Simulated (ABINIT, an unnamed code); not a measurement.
**Dysprosium (P6_3/mmc): electron-phonon coupling**

Aim: phonons of metallic Dysprosium (P6_3/mmc) and how strongly they couple to the electrons.

Program: ABINIT 10.8.3. Level of theory: DFT PBE, scalar-relativistic, plane waves, PseudoDojo norm-conserving, 4f in core pseudopotentials. Results are calculated unless marked as measured.

### 1. Set-up

It takes space group P6_3/mmc (No. 194, hexagonal). Conventional cell: a = 3.590 Å, b = 3.590 Å, c = 5.647 Å, α = 90.00°, β = 90.00°, γ = 120.00°. Dy has 12 Dy at 3.50 to 3.59 Å nearest.

### 2. A first look

A first run with smearing and empty bands tells whether the crystal has a gap, which decides between fixed occupations and smearing later on.

probe.abi

```
# ground state
tolvrs 1.0d-08
prtden 1
prtwf 1

# basis, mesh and filling
ecut 19.0
ngkpt 6 6 4
nshiftk 1
shiftk 0.0 0.0 0.0
istwfk *1
occopt 7
tsmear 0.005
nband 18
nstep 100
diemac 9.0
prtebands 0
prtgsr 0

# cell and atoms
acell 6.784683705 6.784683705 10.67222829
rprim 
    1.0 0.0 0.0
    -0.5 0.8660254038 0.0
    0.0 0.0 1.0
ntypat 1
znucl 66
natom 2
typat 1 1
xred 
    1/3 2/3 0.25
    2/3 1/3 0.75
pp_dirpath "./pseudo"
pseudos "Dy.upf"
```

Command:

```
> OMP_NUM_THREADS=1 mpirun -n 16 abinit probe.abi > probe.log
```

Numbers of over 12 decimals in the logs are rounded to 6 here.

probe.abo, the main output file:

```text
[banners, grids, parts of the stress and lines that vanish by symmetry left out]
- input  file    -> probe.abi
- output file    -> probe.abo
- root for input  files -> probei
[...]
Symmetries : space group P6_3/m m c (#194); Bravais hP (primitive hexag.)
[...]
mpw =        1701          nfft =       40500          nkpt =          21
[...]
== DATASET  1 ==================================================================
[...]
-    --> not optimal distribution: autoparal keyword recommended in input file <--
[...]
cutoff_energies: {ecut:  19.0, pawecutdg:  -1.0, }
[...]
ETOT  1  -86.774536327497    -8.677E+01 4.422E-02 3.603E+00
 ETOT  2  -86.810285769680    -3.575E-02 2.993E-03 8.928E-02
 ETOT  3  -86.810319192898    -3.342E-05 4.558E-03 1.327E-03
 ETOT  4  -86.810319496122    -3.032E-07 1.084E-03 1.245E-05
 ETOT  5  -86.810319499109    -2.987E-09 6.678E-04 2.811E-07
 ETOT  6  -86.810319499176    -6.719E-11 1.588E-04 1.677E-09
 At SCF step    6       vres2   =  1.68E-09 < tolvrs=  1.00E-08 =>converged.
[...]
sigma(1 1)=  4.49030174E-05  sigma(3 2)=  0.00000000E+00
  sigma(2 2)=  4.49030171E-05  sigma(3 1)=  0.00000000E+00
  sigma(3 3)=  6.32226785E-05  sigma(2 1)=  0.00000000E+00
[...]
convergence: {deltae: -6.719E-11, res2:  1.677E-09, residm:  1.588E-04, diffor: null, }
etotal    :  -8.68103195E+01
[...]
sigma(1 1)=  4.49030174E-05  sigma(3 2)=  0.00000000E+00
  sigma(2 2)=  4.49030171E-05  sigma(3 1)=  0.00000000E+00
  sigma(3 3)=  6.32226785E-05  sigma(2 1)=  0.00000000E+00
[...]
- sigma(1 1)=  1.32109238E+00  sigma(3 2)=  0.00000000E+00
- sigma(2 2)=  1.32109237E+00  sigma(3 1)=  0.00000000E+00
- sigma(3 3)=  1.86007542E+00  sigma(2 1)=  0.00000000E+00
[...]
fcart     -3.9687114982E-29  2.2913366518E-29 -5.1671846471E-26
           strten      4.4903017369E-05  4.4903017120E-05  6.3222678536E-05
================================================================================

[key lines of the parts left out:]
pressure_GPa:  -1.5008E+00
```

Wall time 3.7 s (16 MPI ranks of Arm Neoverse V1, shared host).

Numbers from this step:

| Quantity | Value |
| --- | --- |
| volume per atom | 31.52 Å³ |
| pressure | -1.501 GPa |
| gap on the k-mesh | 0 eV |

No gap opens on this mesh, so smearing is kept; the printed pressure holds the stress of the finite basis too.

### 3. Relaxation

The harmonic expansion needs vanishing forces, and a free crystal bears no stress, so cell and atoms are brought to rest. Stress is more sensitive to the basis than forces are: the last 3 Ha under the cutoff are smoothed with ecutsm, and the cutoff is raised above that of the later runs.

relax.abi

```
# relaxation
ionmov 2
optcell 2
dilatmx 1.08
ntime 40
tolmxf 1.0d-05
tolvrs 1.0d-14
prtwf 0
prtden 0
chksymtnons 0

# basis, mesh and filling
ecut 25.0
ecutsm 3.0
ngkpt 9 9 6
nshiftk 1
shiftk 0.0 0.0 0.0
istwfk *1
occopt 7
tsmear 0.01
nband 18
nstep 100
diemac 1000000.0
prtebands 0
prtgsr 0

# cell and atoms
acell 6.784683705 6.784683705 10.67222829
rprim 
    1.0 0.0 0.0
    -0.5 0.8660254038 0.0
    0.0 0.0 1.0
ntypat 1
znucl 66
natom 2
typat 1 1
xred 
    1/3 2/3 0.25
    2/3 1/3 0.75
pp_dirpath "./pseudo"
pseudos "Dy.upf"
```

Command:

```
> OMP_NUM_THREADS=1 mpirun -n 16 abinit relax.abi > relax.log
```

relax.abo, the main output file:

```text
[banners, grids, parts of the stress and lines that vanish by symmetry left out]
- input  file    -> relax.abi
- output file    -> relax.abo
- root for input  files -> relaxi
[...]
Symmetries : space group P6_3/m m c (#194); Bravais hP (primitive hexag.)
[...]
mpw =        3225          nfft =       69984          nkpt =          48
[...]
== DATASET  1 ==================================================================
[...]
cutoff_energies: {ecut:  25.0, pawecutdg:  -1.0, }
[...]
ETOT  1  -86.778805720376    -8.678E+01 5.352E-02 6.449E+00
 ETOT  2  -86.814706146211    -3.590E-02 4.067E-03 1.218E-01
 ETOT  3  -86.814733382643    -2.724E-05 1.797E-03 1.810E-03
 ETOT  4  -86.814733576641    -1.940E-07 1.120E-03 3.008E-05
 ETOT  5  -86.814733581189    -4.549E-09 4.094E-04 5.683E-07
[...]
At SCF step   10       vres2   =  1.54E-16 < tolvrs=  1.00E-14 =>converged.
[...]
sigma(1 1)= -9.60320077E-06  sigma(3 2)=  0.00000000E+00
  sigma(2 2)= -9.60320102E-06  sigma(3 1)=  0.00000000E+00
  sigma(3 3)= -8.48952241E-07  sigma(2 1)=  0.00000000E+00
[...]
convergence: {deltae: -6.111E-13, res2:  1.535E-16, residm:  9.156E-05, diffor: null, }
etotal    :  -8.68147336E+01
[...]
ETOT  1  -86.814734683583    -8.681E+01 1.422E-04 7.529E-03
[...]
At SCF step    8       vres2   =  5.37E-16 < tolvrs=  1.00E-14 =>converged.
[...]
sigma(1 1)= -8.62572080E-06  sigma(3 2)=  0.00000000E+00
  sigma(2 2)= -8.62572104E-06  sigma(3 1)=  0.00000000E+00
  sigma(3 3)= -3.11819623E-07  sigma(2 1)=  0.00000000E+00
[...]
convergence: {deltae:  6.395E-13, res2:  5.365E-16, residm:  4.525E-05, diffor: null, }
etotal    :  -8.68147358E+01
[...]
ETOT  1  -86.814660333652    -8.681E+01 2.607E-05 5.588E-01
[...]
At SCF step    9       vres2   =  2.58E-16 < tolvrs=  1.00E-14 =>converged.
[...]
sigma(1 1)= -2.01215211E-07  sigma(3 2)=  0.00000000E+00
  sigma(2 2)= -2.01215455E-07  sigma(3 1)=  0.00000000E+00
  sigma(3 3)=  3.99404059E-06  sigma(2 1)=  0.00000000E+00
[...]
convergence: {deltae:  7.105E-14, res2:  2.584E-16, residm:  2.877E-06, diffor: null, }
etotal    :  -8.68147453E+01
[...]
ETOT  1  -86.814745408089    -8.681E+01 2.885E-04 2.516E-04
[...]
At SCF step    7       vres2   =  1.77E-15 < tolvrs=  1.00E-14 =>converged.
[...]
sigma(1 1)= -6.95640272E-08  sigma(3 2)=  0.00000000E+00
  sigma(2 2)= -6.95642712E-08  sigma(3 1)=  0.00000000E+00
  sigma(3 3)=  3.77676809E-06  sigma(2 1)=  0.00000000E+00
[...]
convergence: {deltae:  3.411E-13, res2:  1.773E-15, residm:  1.073E-06, diffor: null, }
etotal    :  -8.68147455E+01
[...]
ETOT  1  -86.814738339306    -8.681E+01 5.049E-02 3.906E-02
[...]
At SCF step    8       vres2   =  3.85E-15 < tolvrs=  1.00E-14 =>converged.
[...]
sigma(1 1)=  2.71952989E-07  sigma(3 2)=  0.00000000E+00
  sigma(2 2)=  2.71952745E-07  sigma(3 1)=  0.00000000E+00
  sigma(3 3)=  3.09905601E-07  sigma(2 1)=  0.00000000E+00
[...]
convergence: {deltae: -1.705E-13, res2:  3.851E-15, residm:  2.397E-07, diffor: null, }
etotal    :  -8.68147468E+01
[...]
ETOT  1  -86.814746683478    -8.681E+01 1.357E-06 6.263E-04
[...]
ETOT  6  -86.814746776697     8.384E-13 5.623E-08 2.283E-13
 ETOT  7  -86.814746776697    -6.963E-13 2.390E-08 1.184E-15
 At SCF step    7       vres2   =  1.18E-15 < tolvrs=  1.00E-14 =>converged.
[...]
sigma(1 1)=  5.03360742E-08  sigma(3 2)=  0.00000000E+00
  sigma(2 2)=  5.03358298E-08  sigma(3 1)=  0.00000000E+00
  sigma(3 3)=  3.14594458E-08  sigma(2 1)=  0.00000000E+00
[...]
convergence: {deltae: -6.963E-13, res2:  1.184E-15, residm:  2.390E-08, diffor: null, }
etotal    :  -8.68147468E+01
[...]
At Broyd/MD step   6, gradients are converged :
[...]
sigma(1 1)=  5.03360742E-08  sigma(3 2)=  0.00000000E+00
  sigma(2 2)=  5.03358298E-08  sigma(3 1)=  0.00000000E+00
  sigma(3 3)=  3.14594458E-08  sigma(2 1)=  0.00000000E+00
[...]
- sigma(1 1)=  1.48093843E-03  sigma(3 2)=  0.00000000E+00
- sigma(2 2)=  1.48093124E-03  sigma(3 1)=  0.00000000E+00
- sigma(3 3)=  9.25568852E-04  sigma(2 1)=  0.00000000E+00
[...]
fcart     -9.8889563278E-30 -5.7093915978E-30 -0.0000000000E+00
           strten      5.0336074174E-08  5.0335829826E-08  3.1459445847E-08
================================================================================

[key lines of the parts left out:]
pressure_GPa:  -1.2958E-03
Total energy (etotal) [Ha]= -8.68147467766973E+01
```

Wall time 34 s (16 MPI ranks).

Step by step:

```tsv
step	energy less that of the first step (eV)	largest force (eV/Å)	volume (Å³)
1	0.0000	0.0000	63.04
2	-0.0001	0.0000	63.08
3	-0.0003	0.0000	63.41
4	-0.0003	0.0000	63.41
5	-0.0004	0.0000	63.37
6	-0.0004	0.0000	63.36
```

```tsv
conventional cell, symmetrised	before	after	change
a (Å)	3.590	3.602	+0.3 %
b (Å)	3.590	3.602	+0.3 %
c (Å)	5.647	5.638	-0.2 %
volume (Å³/atom)	31.52	31.68	+0.5 %
```

Final coordinates:

```xyz
2
Lattice="3.6022 0.0000 0.0000 -1.8011 3.1196 0.0000 0.0000 0.0000 5.6385" Properties=species:S:1:pos:R:3 pbc="T T T"
Dy    0.0000    2.0797    1.4096
Dy    1.8011    1.0399    4.2288
```

Numbers from this step:

* volume per atom: 31.68 Å³
* pressure: -0.001296 GPa

The volume changes by +0.5 % in this run and stands +0.5 % from the first cell.

### 4. Self-consistent run for the response

First-order wavefunctions inherit every error of the ground state, hence the very tight tolvrs. Smearing stays on, as the first look found no gap above 0.3 eV.

gs.abi

```
# ground state
tolvrs 1.0d-16
prtden 1
prtwf 1

# basis, mesh and filling
ecut 19.0
ngkpt 12 12 6
nshiftk 1
shiftk 0.0 0.0 0.0
istwfk *1
occopt 7
tsmear 0.01
nband 18
nstep 100
diemac 1000000.0
prtebands 0
prtgsr 0

# cell and atoms
acell 6.807202737 6.807202737 10.65514636
rprim 
    1.0 0.0 0.0
    -0.5 0.8660254038 0.0
    0.0 0.0 1.0
ntypat 1
znucl 66
natom 2
typat 1 1
xred 
    1/3 2/3 0.25
    2/3 1/3 0.75
pp_dirpath "./pseudo"
pseudos "Dy.upf"
```

Command:

```
> OMP_NUM_THREADS=1 mpirun -n 16 abinit gs.abi > gs.log
```

gs.abo, the main output file:

```text
[banners, grids, parts of the stress and lines that vanish by symmetry left out]
- input  file    -> gs.abi
- output file    -> gs.abo
- root for input  files -> gsi
[...]
Symmetries : space group P6_3/m m c (#194); Bravais hP (primitive hexag.)
[...]
mpw =        1725          nfft =       40500          nkpt =          76
[...]
== DATASET  1 ==================================================================
[...]
cutoff_energies: {ecut:  19.0, pawecutdg:  -1.0, }
[...]
ETOT  1  -86.780388294969    -8.678E+01 3.960E-02 3.841E+00
 ETOT  2  -86.811820421716    -3.143E-02 1.478E-02 6.488E-02
 ETOT  3  -86.811846335786    -2.591E-05 1.154E-03 7.644E-04
 ETOT  4  -86.811846470826    -1.350E-07 7.871E-04 1.438E-05
 ETOT  5  -86.811846474553    -3.727E-09 2.743E-04 2.566E-07
[...]
ETOT 10  -86.811846474614     6.253E-13 8.159E-05 2.519E-16
 ETOT 11  -86.811846474615    -5.400E-13 9.092E-05 8.031E-17
 At SCF step   11       vres2   =  8.03E-17 < tolvrs=  1.00E-16 =>converged.
[...]
sigma(1 1)=  5.81388891E-05  sigma(3 2)=  0.00000000E+00
  sigma(2 2)=  5.81388888E-05  sigma(3 1)=  0.00000000E+00
  sigma(3 3)=  5.76928915E-05  sigma(2 1)=  0.00000000E+00
[...]
convergence: {deltae: -5.400E-13, res2:  8.031E-17, residm:  9.092E-05, diffor: null, }
etotal    :  -8.68118465E+01
[...]
sigma(1 1)=  5.81388891E-05  sigma(3 2)=  0.00000000E+00
  sigma(2 2)=  5.81388888E-05  sigma(3 1)=  0.00000000E+00
  sigma(3 3)=  5.76928915E-05  sigma(2 1)=  0.00000000E+00
[...]
- sigma(1 1)=  1.71050517E+00  sigma(3 2)=  0.00000000E+00
- sigma(2 2)=  1.71050516E+00  sigma(3 1)=  0.00000000E+00
- sigma(3 3)=  1.69738347E+00  sigma(2 1)=  0.00000000E+00
[...]
fcart      1.9777912655E-29 -3.4256349586E-29  5.1754684832E-26
           strten      5.8138889060E-05  5.8138888813E-05  5.7692891510E-05
================================================================================

[key lines of the parts left out:]
pressure_GPa:  -1.7061E+00
```

The job ended after 8.5 s (16 MPI ranks; 2.2 min of CPU time).

Read from the output:

```
pressure : -1.706 GPa
```

The cell stands at -1.7 GPa: the relaxation ran with a smoothed and higher cutoff and on another k mesh.

(Part 1 of 6 ends here.)

[Host names and launcher messages were left out of these logs when they were recorded.]

[Logs are printed without paths, hosts, clocks, repeated set-up lines and the standing remarks that a program may print on its own settings, such as how far it seeks lower states.]

[Hosts, paths, dates, database ids (printed as entryN), source tags and the programs' standing remarks are cut or masked in the printed files.]
